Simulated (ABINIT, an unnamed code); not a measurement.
K3AlH6 (I4/mmm), treated twice.

```
K Al H
1.0
    -2.92630    2.92630    4.62129
     2.92630   -2.92630    4.62129
     2.92630    2.92630   -4.62129
K Al H
3 1 6
Direct
  0.25000 0.75000 0.50000
  0.75000 0.25000 0.50000
  0.50000 0.50000 0.00000
  0.00000 0.00000 0.00000
  0.00000 0.70417 0.70417
  0.70417 0.00000 0.70417
  0.29583 0.00000 0.29583
  0.00000 0.29583 0.29583
  0.20926 0.20926 0.00000
  0.79074 0.79074 0.00000
```

The cell and positions are those that the Materials Project relaxed with its own functionals (PBE, PBE+U or r2SCAN), kept fixed.

The first (ABINIT, G0W0 on LDA, norm-conserving files, 2×2×2 mesh, 122 bands, screening to 114.3 eV, Godby-Needs plasmon pole) moved the gap on the mesh from 1.33 eV to 3.21 eV.

What gap does the second give (ABINIT, G0W0 on LDA, norm-conserving files, 2×2×2 mesh, 122 bands, screening to 114.3 eV, contour deformation)?

3.16 eV, that is −0.05 eV from the first. These two treatments agree here; that need not hold for other pole counts or grids.

In the G0W0 run levels were corrected at 2 k points alone, so a gap called «on the mesh» is the least over those, and an edge elsewhere would be missed.

The 2×2×2 mesh is coarse for this cell, which bears on the long-range parts of exchange and screening.

Measured cost of this study's runs, whether or not they are used above (ABINIT, LDA, K3AlH6, 10 atoms, cutoff 32 Ha), all on 4 MPI ranks of Intel Xeon Platinum 8488C (Sapphire Rapids), shared host:

| run | k-mesh | bands | screening cutoff | frequencies | wall time |
| --- | --- | --- | --- | --- | --- |
| SCF | 6×6×6 | – | – | – | 93 s |
| states at fixed density | 2×2×2 | 301 | – | – | 3 min |
| screening | 2×2×2 | 122 | 4.2 Ha | plasmon pole | 1.7 min |
| G0W0 self-energy | 2×2×2 | 122 | 4.2 Ha | plasmon pole | 33 s |
| screening | 2×2×2 | 122 | 4.2 Ha | – | 2.2 min |
| G0W0 self-energy | 2×2×2 | 122 | 4.2 Ha | contour deformation | 30 s |

Each time is that of one step. Some steps read the files of earlier runs, which need not all be listed here.

[Paths, hosts, dates, memory and timing lines, banners, echoed tables and standing remarks are left out of the program output.]

[Logs are printed without paths, hosts, clocks, repeated set-up lines and the standing remarks that a program may print on its own settings, such as how far it seeks lower states.]

[Runs of the session that timed out or met a known fault of the program may be left out.]

[Hosts, paths, dates, database ids (printed as entryN), source tags and the programs' standing remarks are cut or masked in the printed files.]

[G0W0 gaps are taken among the corrected bands and points alone; a level outside them can change the order at an edge.]

[Where the unnamed code stands beside ABINIT at settings called matched, ABINIT's density can come from a denser mesh and the files from another edition; pairs whose starting gaps differed by over 0.03 eV were left out, so agreement reads better than it is.]
